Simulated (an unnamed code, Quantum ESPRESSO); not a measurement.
# AlN (P6_3mc): modes at Γ and the response to a field

Aim: the zone-centre modes of AlN (P6_3mc).

Method: DFT LDA, scalar-relativistic, plane waves, PseudoDojo norm-conserving pseudopotentials, in Quantum ESPRESSO 7.5.

The experiments to compare with:

“Electronic structure and chemical bonding anisotropy investigation of wurtzite AlN” (2011, arxiv:1112.6088) quotes from earlier work for AlN, wurtzite (literature value): lattice constant a (a lattice parameter, reported experimental value) 3.111 Å [Literature experimental value cited in the paper's theory part].

“Bond-bending modes and stability of tetrahedral semiconductors under high pressure: a puzzle of AlN” (2003, arxiv:cond-mat/0301045) reports for AlN, wurtzite, by Raman, backscattering, 514.5 nm (20 um thick crystal grown on sapphire by vapor phase epitaxy, 300 K): Raman mode (E2(low), bond-bending E2^1) 249 cm⁻¹; Raman mode (A1(TO)) 610 cm⁻¹; Raman mode (E2(high), E2^2) 657 cm⁻¹; Raman mode (E1(TO)) 669 cm⁻¹.

The database entry behind the starting cell differs from later determinations by our own check (inner coordinate u about 0.002 short), so it need not match the best structure at ambient conditions.

## 1. The structure

It takes space group P6_3mc (No. 186, hexagonal). Conventional cell: a = 3.113 Å, b = 3.113 Å, c = 4.981 Å, α = 90.00°, β = 90.00°, γ = 120.00°. Nearest to Al lie 4 N at 1.89 Å. Nearest to N lie 4 Al at 1.89 Å. Farther neighbours and most contacts between anions are not listed.

## 2. A probe with smearing

A cheap run with smearing and empty bands tells whether the crystal has a gap, which decides between fixed occupations and smearing later on.

Contents of probe.in:

```
&CONTROL
  calculation = 'scf'
  prefix      = 'x'
  outdir      = './tmp'
  pseudo_dir  = './pseudo'
  tprnfor     = .true.
  tstress     = .true.
  verbosity   = 'high'
/
&SYSTEM
  ibrav       = 4
  celldm(1)   = 5.88271743
  celldm(3)   = 1.60006425
  nat         = 4
  ntyp        = 2
  ecutwfc     = 72.0
  occupations = 'smearing'
  smearing    = 'gaussian'
  degauss     = 0.01
/
&ELECTRONS
  conv_thr         = 1.0d-07
  mixing_beta      = 0.7
  electron_maxstep = 100
/
ATOMIC_SPECIES
 Al     26.9815  Al.upf
 N      14.0070  N.upf
ATOMIC_POSITIONS crystal
 Al     0.333333330   0.666666670   0.000000000
 Al     0.666666670   0.333333330   0.500000000
 N      0.333333330   0.666666670   0.380000000
 N      0.666666670   0.333333330   0.880000000
K_POINTS automatic
 6 6 4 0 0 0
```

The run is started by

```console
> OMP_NUM_THREADS=1 mpirun -n 4 pw.x -nk 4 -in probe.in > probe.out
```

Log:

```text
[banners, grids, parts of the stress and lines that vanish by symmetry left out]
Program PWSCF v.7.5
     bravais-lattice index     =            4
     lattice parameter (alat)  =       5.8827  a.u.
[...]
kinetic-energy cutoff     =      72.0000  Ry
     charge density cutoff     =     288.0000  Ry
     scf convergence threshold =      1.0E-07
[...]
Exchange-correlation= SLA  PW   NOGX NOGC
                           (   1   4   0   0   0   0   0)
[...]
12 Sym. Ops. (no inversion) found ( 6 have fractional translation)
[...]
(     0          1          0      )
                  (     0          0          1      )
[...]
(  0.0000000  1.0000000  0.0000000 )
                  (  0.0000000  0.0000000  1.0000000 )
[...]
(     0         -1          0      )       (  0.0000000 )
[...]
(     0          0          1      )
[...]
( -0.8660254 -0.5000000  0.0000000 )
                  (  0.0000000  0.0000000  1.0000000 )
[...]
number of k points=    21  Gaussian smearing, width (Ry)=  0.0100
[...]
End of self-consistent calculation
[...]
the Fermi energy is     8.3861 ev
!    total energy              =     -51.37249097 Ry
[...]
convergence has been achieved in   9 iterations
[...]
atom    1 type  1   force =    -0.00000000   -0.00000000   -0.00448649
     atom    2 type  1   force =    -0.00000000   -0.00000000   -0.00448649
     atom    3 type  2   force =     0.00000000    0.00000000    0.00448649
     atom    4 type  2   force =     0.00000000    0.00000000    0.00448649
[...]
Total force =     0.008973     Total SCF correction =     0.000004
[...]
total   stress  (Ry/bohr**3)                   (kbar)     P=      -63.48
[...]
XML data file, charge density, pseudopotentials, collected wavefunctions

   JOB DONE.
```

Elapsed: 3.6 s, on 4 MPI ranks of Arm Neoverse V2, shared host; 13 s of CPU time.

Numbers from this step:

```yaml
volume_per_atom: 10.45 Å³
pressure: -6.348 GPa
gap_on_the_k_mesh: 4.255 eV
```

A gap of 4.3 eV opens on this mesh, so the crystal is taken as an insulator; the start stands at -6.3 GPa.

## 3. Relaxing the cell and atoms

The harmonic expansion starts where the forces on the atoms vanish, and stress shifts the frequencies, so cell and atoms are relaxed with tight thresholds.

Contents of relax.in:

```
&CONTROL
  calculation   = 'vc-relax'
  prefix        = 'x'
  outdir        = './tmp'
  pseudo_dir    = './pseudo'
  tprnfor       = .true.
  tstress       = .true.
  forc_conv_thr = 2.0d-05
  etot_conv_thr = 1.0d-07
  nstep         = 40
/
&SYSTEM
  ibrav       = 4
  celldm(1)   = 5.88271743
  celldm(3)   = 1.60006425
  nat         = 4
  ntyp        = 2
  ecutwfc     = 72.0
  occupations = 'fixed'
  nbnd        = 10
/
&ELECTRONS
  conv_thr         = 1.0d-11
  mixing_beta      = 0.7
  electron_maxstep = 100
/
&IONS
/
&CELL
  press_conv_thr = 0.2
/
ATOMIC_SPECIES
 Al     26.9815  Al.upf
 N      14.0070  N.upf
ATOMIC_POSITIONS crystal
 Al     0.333333330   0.666666670   0.000000000
 Al     0.666666670   0.333333330   0.500000000
 N      0.333333330   0.666666670   0.380000000
 N      0.666666670   0.333333330   0.880000000
K_POINTS automatic
 9 9 4 0 0 0
```

The run is started by

```console
> OMP_NUM_THREADS=1 mpirun -n 4 pw.x -nk 4 -in relax.in > relax.out
```

Log:

```text
[banners, grids, parts of the stress and lines that vanish by symmetry left out]
[banner, memory and clock lines left out]
Program PWSCF v.7.5

[...]
kinetic-energy cutoff     =      72.0000  Ry
     charge density cutoff     =     288.0000  Ry
     scf convergence threshold =      1.0E-11
[...]
energy convergence thresh.=      1.0E-07
     force convergence thresh. =      2.0E-05
     press convergence thresh. =      2.0E-01
     Exchange-correlation= SLA  PW   NOGX NOGC
                           (   1   4   0   0   0   0   0)
[...]
12 Sym. Ops. (no inversion) found ( 6 have fractional translation)
[...]
number of k points=    36
[...]
End of self-consistent calculation
[...]
highest occupied, lowest unoccupied level (ev):     6.7930   11.0484
!    total energy              =     -51.37259442 Ry
[...]
convergence has been achieved in  16 iterations
[...]
atom    1 type  1   force =     0.00000000    0.00000000   -0.00444012
     atom    2 type  1   force =     0.00000000    0.00000000   -0.00444012
     atom    3 type  2   force =    -0.00000000   -0.00000000    0.00444012
     atom    4 type  2   force =    -0.00000000   -0.00000000    0.00444012
     Total force =     0.008880     Total SCF correction =     0.000000
[...]
total   stress  (Ry/bohr**3)                   (kbar)     P=      -63.09
[...]
number of bfgs steps    =   0
[...]
CELL_PARAMETERS (alat=  5.88271743)
[...]
ATOMIC_POSITIONS (crystal)
Al               0.3333333300        0.6666666700       -0.0004717142
Al               0.6666666700        0.3333333300        0.4995282858
N                0.3333333300        0.6666666700        0.3804717142
N                0.6666666700        0.3333333300        0.8804717142
[...]
New effective cutoffs (rho, wfc):  294.80   73.70
[...]
End of self-consistent calculation
[...]
highest occupied, lowest unoccupied level (ev):     7.1413   11.6805
!    total energy              =     -51.37456133 Ry
[...]
convergence has been achieved in  10 iterations
[...]
atom    1 type  1   force =     0.00000000    0.00000000   -0.00132870
     atom    2 type  1   force =     0.00000000    0.00000000   -0.00132870
     atom    3 type  2   force =     0.00000000    0.00000000    0.00132870
     atom    4 type  2   force =    -0.00000000   -0.00000000    0.00132870
     Total force =     0.002657     Total SCF correction =     0.000000
[...]
total   stress  (Ry/bohr**3)                   (kbar)     P=        2.96
[...]
number of bfgs steps    =   1
[...]
CELL_PARAMETERS (alat=  5.88271743)
[...]
ATOMIC_POSITIONS (crystal)
[...]
New effective cutoffs (rho, wfc):  294.39   73.60
[...]
End of self-consistent calculation
[...]
highest occupied, lowest unoccupied level (ev):     7.1338   11.6548
!    total energy              =     -51.37457423 Ry
[...]
convergence has been achieved in   7 iterations
[...]
atom    1 type  1   force =     0.00000000    0.00000000   -0.00096268
     atom    2 type  1   force =     0.00000000    0.00000000   -0.00096268
     atom    3 type  2   force =    -0.00000000   -0.00000000    0.00096268
     atom    4 type  2   force =     0.00000000    0.00000000    0.00096268
     Total force =     0.001925     Total SCF correction =     0.000000
[...]
number of bfgs steps    =   3
[...]
CELL_PARAMETERS (alat=  5.88271743)
[...]
ATOMIC_POSITIONS (crystal)
[...]
New effective cutoffs (rho, wfc):  293.99   73.51
[...]
End of self-consistent calculation
[...]
highest occupied, lowest unoccupied level (ev):     7.1518   11.6558
!    total energy              =     -51.37458512 Ry
[...]
convergence has been achieved in   7 iterations
[...]
Total force =     0.000058     Total SCF correction =     0.000000
[...]
total   stress  (Ry/bohr**3)                   (kbar)     P=       -0.52
[...]
number of bfgs steps    =   4
[...]
CELL_PARAMETERS (alat=  5.88271743)
[...]
ATOMIC_POSITIONS (crystal)
[...]
New effective cutoffs (rho, wfc):  294.01   73.52
[...]
End of self-consistent calculation
[...]
highest occupied, lowest unoccupied level (ev):     7.1550   11.6602
!    total energy              =     -51.37458525 Ry
[...]
convergence has been achieved in   6 iterations
[...]
Total force =     0.000013     Total SCF correction =     0.000000
[...]
total   stress  (Ry/bohr**3)                   (kbar)     P=       -0.08
[...]
number of bfgs steps    =   5
[...]
small trust_radius: resetting bfgs history
[...]
CELL_PARAMETERS (alat=  5.88271743)
[...]
ATOMIC_POSITIONS (crystal)
[...]
New effective cutoffs (rho, wfc):  294.02   73.52
[...]
End of self-consistent calculation
[...]
highest occupied, lowest unoccupied level (ev):     7.1554   11.6610
!    total energy              =     -51.37458526 Ry
[...]
convergence has been achieved in   7 iterations
[...]
atom    1 type  1   force =     0.00000000    0.00000000    0.00000355
     atom    2 type  1   force =    -0.00000000   -0.00000000    0.00000355
     atom    3 type  2   force =    -0.00000000   -0.00000000   -0.00000355
     atom    4 type  2   force =     0.00000000   -0.00000000   -0.00000355
     Total force =     0.000007     Total SCF correction =     0.000000
[...]
total   stress  (Ry/bohr**3)                   (kbar)     P=        0.01
[...]
bfgs converged in   7 scf cycles and   6 bfgs steps
[...]
End of BFGS Geometry Optimization
     Final enthalpy           =     -51.3745852570 Ry
     File ./tmp/x.bfgs deleted, as requested
[...]
CELL_PARAMETERS (alat=  5.88271743)
[...]
ATOMIC_POSITIONS (crystal)
[...]
N                0.3333333300        0.6666666700        0.3809953777
N                0.6666666700        0.3333333300        0.8809953777
[...]
Final scf calculation at the relaxed structure.
[...]
kinetic-energy cutoff     =      72.0000  Ry
     charge density cutoff     =     288.0000  Ry
     scf convergence threshold =      1.0E-13
[...]
press convergence thresh. =      2.0E-01
     Exchange-correlation= SLA  PW   NOGX NOGC
                           (   1   4   0   0   0   0   0)
[...]
12 Sym. Ops. (no inversion) found ( 6 have fractional translation)
[...]
number of k points=    36
[...]
c_bands:  1 eigenvalues not converged
[...]
End of self-consistent calculation
[...]
highest occupied, lowest unoccupied level (ev):     7.1552   11.6608
!    total energy              =     -51.37433930 Ry
[...]
convergence has been achieved in  18 iterations
[...]
atom    1 type  1   force =     0.00000000   -0.00000000    0.00000033
     atom    2 type  1   force =     0.00000000    0.00000000    0.00000033
     atom    3 type  2   force =     0.00000000    0.00000000   -0.00000033
     atom    4 type  2   force =     0.00000000    0.00000000   -0.00000033
     Total force =     0.000001     Total SCF correction =     0.000000
[...]
total   stress  (Ry/bohr**3)                   (kbar)     P=       -1.34
[...]
XML data file, charge density, pseudopotentials, collected wavefunctions
```

The job ended after 28 s (4 MPI ranks; 1.9 min of CPU time).

The steps of the relaxation:

```
step  energy less that of the first step (eV)  largest force (eV/Å)  pressure (GPa)  volume (Å³)
   1                                   0.0000                0.1142           -6.31        41.80
   2                                  -0.0268                0.0342            0.30        40.47
   3                                  -0.0269                0.0248           -0.01        40.53
   4                                  -0.0271                0.0091           -0.12        40.54
   5                                  -0.0271                0.0008           -0.05        40.53
   6                                  -0.0271                0.0002           -0.01        40.52
   7                                  -0.0271                0.0001            0.00        40.52
   8                                  -0.0237                0.0000           -0.13        40.52
```

```
conventional cell, symmetrised  before  after  change
                         a (Å)   3.113  3.081  -1.0 %
                         b (Å)   3.113  3.081  -1.0 %
                         c (Å)   4.981  4.930  -1.0 %
              volume (Å³/atom)   10.45  10.13  -3.1 %
```

The relaxed structure:

```cif
data_structure
_symmetry_space_group_name_H-M 'P 1'
_symmetry_Int_Tables_number 1
_cell_length_a 3.0806
_cell_length_b 3.0806
_cell_length_c 4.9303
_cell_angle_alpha 90.000
_cell_angle_beta 90.000
_cell_angle_gamma 120.000
_cell_volume 40.52
loop_
_atom_site_label
_atom_site_type_symbol
_atom_site_fract_x
_atom_site_fract_y
_atom_site_fract_z
_atom_site_occupancy
Al1 Al 0.33333 0.66667 0.99900 1
Al2 Al 0.66667 0.33333 0.49900 1
N3 N 0.33333 0.66667 0.38100 1
N4 N 0.66667 0.33333 0.88100 1
```

The last row of the table of steps is pw.x's closing run on a basis chosen anew for the final cell, so its energy can jump.

Read from the output:

```yaml
volume_per_atom: 10.13 Å³
pressure: -0.1333 GPa
gap_on_the_k_mesh: 4.506 eV
```

The volume changes by -3.1 % from the cell with which this run began.

## 4. Relaxation

A variable-cell run keeps the plane waves of its start, so its end shows a stress on a fresh basis; a second run from that cell removes it.

Edit relax.in of step 3 so:

```diff
@@ -13,4 +13,4 @@
   ibrav       = 4
-  celldm(1)   = 5.88271743
-  celldm(3)   = 1.60006425
+  celldm(1)   = 5.82140939
+  celldm(3)   = 1.60046904
   nat         = 4
@@ -35,6 +35,6 @@
 ATOMIC_POSITIONS crystal
- Al     0.333333330   0.666666670   0.000000000
- Al     0.666666670   0.333333330   0.500000000
- N      0.333333330   0.666666670   0.380000000
- N      0.666666670   0.333333330   0.880000000
+ Al     0.333333333   0.666666667  -0.000995378
+ Al     0.666666667   0.333333333   0.499004622
+ N      0.333333333   0.666666667   0.380995378
+ N      0.666666667   0.333333333   0.880995378
 K_POINTS automatic
```

Log:

```text
[banners, grids, parts of the stress and lines that vanish by symmetry left out]
[banner, memory and clock lines left out]
Program PWSCF v.7.5

[...]
kinetic-energy cutoff     =      72.0000  Ry
     charge density cutoff     =     288.0000  Ry
     scf convergence threshold =      1.0E-11
[...]
energy convergence thresh.=      1.0E-07
     force convergence thresh. =      2.0E-05
     press convergence thresh. =      2.0E-01
     Exchange-correlation= SLA  PW   NOGX NOGC
                           (   1   4   0   0   0   0   0)
[...]
12 Sym. Ops. (no inversion) found ( 6 have fractional translation)
[...]
number of k points=    36
[...]
End of self-consistent calculation
[...]
highest occupied, lowest unoccupied level (ev):     7.1552   11.6608
!    total energy              =     -51.37433930 Ry
[...]
convergence has been achieved in  16 iterations
[...]
atom    1 type  1   force =     0.00000000    0.00000000    0.00000031
     atom    2 type  1   force =     0.00000000    0.00000000    0.00000031
     atom    3 type  2   force =     0.00000000    0.00000000   -0.00000031
     atom    4 type  2   force =    -0.00000000    0.00000000   -0.00000031
     Total force =     0.000001     Total SCF correction =     0.000000
[...]
total   stress  (Ry/bohr**3)                   (kbar)     P=       -1.33
[...]
number of bfgs steps    =   0
[...]
CELL_PARAMETERS (alat=  5.82140939)
[...]
ATOMIC_POSITIONS (crystal)
Al               0.3333333330        0.6666666670       -0.0009953450
Al               0.6666666670        0.3333333330        0.4990046550
N                0.3333333330        0.6666666670        0.3809953450
N                0.6666666670        0.3333333330        0.8809953450
[...]
New effective cutoffs (rho, wfc):  288.02   72.03
[...]
End of self-consistent calculation
[...]
highest occupied, lowest unoccupied level (ev):     7.1625   11.6743
!    total energy              =     -51.37434006 Ry
[...]
convergence has been achieved in   8 iterations
[...]
atom    1 type  1   force =     0.00000000    0.00000000   -0.00000930
     atom    2 type  1   force =     0.00000000    0.00000000   -0.00000930
     atom    3 type  2   force =    -0.00000000    0.00000000    0.00000930
     atom    4 type  2   force =     0.00000000    0.00000000    0.00000930
     Total force =     0.000019     Total SCF correction =     0.000000
[...]
total   stress  (Ry/bohr**3)                   (kbar)     P=        0.14
[...]
number of bfgs steps    =   1
[...]
small trust_radius: resetting bfgs history
[...]
CELL_PARAMETERS (alat=  5.82140939)
[...]
ATOMIC_POSITIONS (crystal)
[...]
New effective cutoffs (rho, wfc):  288.01   72.03
[...]
End of self-consistent calculation
[...]
highest occupied, lowest unoccupied level (ev):     7.1618   11.6729
!    total energy              =     -51.37434007 Ry
[...]
convergence has been achieved in   8 iterations
[...]
atom    1 type  1   force =    -0.00000000   -0.00000000   -0.00001106
     atom    2 type  1   force =    -0.00000000   -0.00000000   -0.00001106
     atom    3 type  2   force =    -0.00000000   -0.00000000    0.00001106
     atom    4 type  2   force =     0.00000000    0.00000000    0.00001106
     Total force =     0.000022     Total SCF correction =     0.000000
[...]
total   stress  (Ry/bohr**3)                   (kbar)     P=       -0.01
[...]
bfgs converged in   3 scf cycles and   2 bfgs steps
[...]
End of BFGS Geometry Optimization
     Final enthalpy           =     -51.3743400696 Ry
     File ./tmp/x.bfgs deleted, as requested
[...]
CELL_PARAMETERS (alat=  5.82140939)
[...]
ATOMIC_POSITIONS (crystal)
[...]
N                0.3333333330        0.6666666670        0.3809963430
N                0.6666666670        0.3333333330        0.8809963430
[...]
Final scf calculation at the relaxed structure.
[...]
kinetic-energy cutoff     =      72.0000  Ry
     charge density cutoff     =     288.0000  Ry
     scf convergence threshold =      1.0E-13
[...]
press convergence thresh. =      2.0E-01
     Exchange-correlation= SLA  PW   NOGX NOGC
                           (   1   4   0   0   0   0   0)
[...]
12 Sym. Ops. (no inversion) found ( 6 have fractional translation)
[...]
number of k points=    36
[...]
c_bands:  1 eigenvalues not converged
[...]
End of self-consistent calculation
[...]
highest occupied, lowest unoccupied level (ev):     7.1618   11.6729
!    total energy              =     -51.37433621 Ry
[...]
convergence has been achieved in  19 iterations
[...]
atom    1 type  1   force =     0.00000000   -0.00000000   -0.00001117
     atom    2 type  1   force =    -0.00000000    0.00000000   -0.00001117
     atom    3 type  2   force =    -0.00000000   -0.00000000    0.00001117
     atom    4 type  2   force =     0.00000000    0.00000000    0.00001117
     Total force =     0.000022     Total SCF correction =     0.000000
[...]
total   stress  (Ry/bohr**3)                   (kbar)     P=       -0.03
[...]
XML data file, charge density, pseudopotentials, collected wavefunctions
```

It took 18 s on 4 MPI ranks.

Little changed from the start: no atom moved by 0.005 Å and no cell edge by 0.1 %.

The last row of the table of steps is pw.x's closing run on a basis chosen anew for the final cell, so its energy can jump.

Numbers from this step:

```
volume per atom   : 10.12 Å³
pressure          : -0.003667 GPa
gap on the k-mesh : 4.511 eV
```

(Continued in part 2 of 4.)

[Host names and launcher messages were left out of these logs when they were recorded.]

[Logs are printed without paths, hosts, clocks, repeated set-up lines and the standing remarks that a program may print on its own settings, such as how far it seeks lower states.]

[Hosts, paths, dates, database ids (printed as entryN), source tags and the programs' standing remarks are cut or masked in the printed files.]
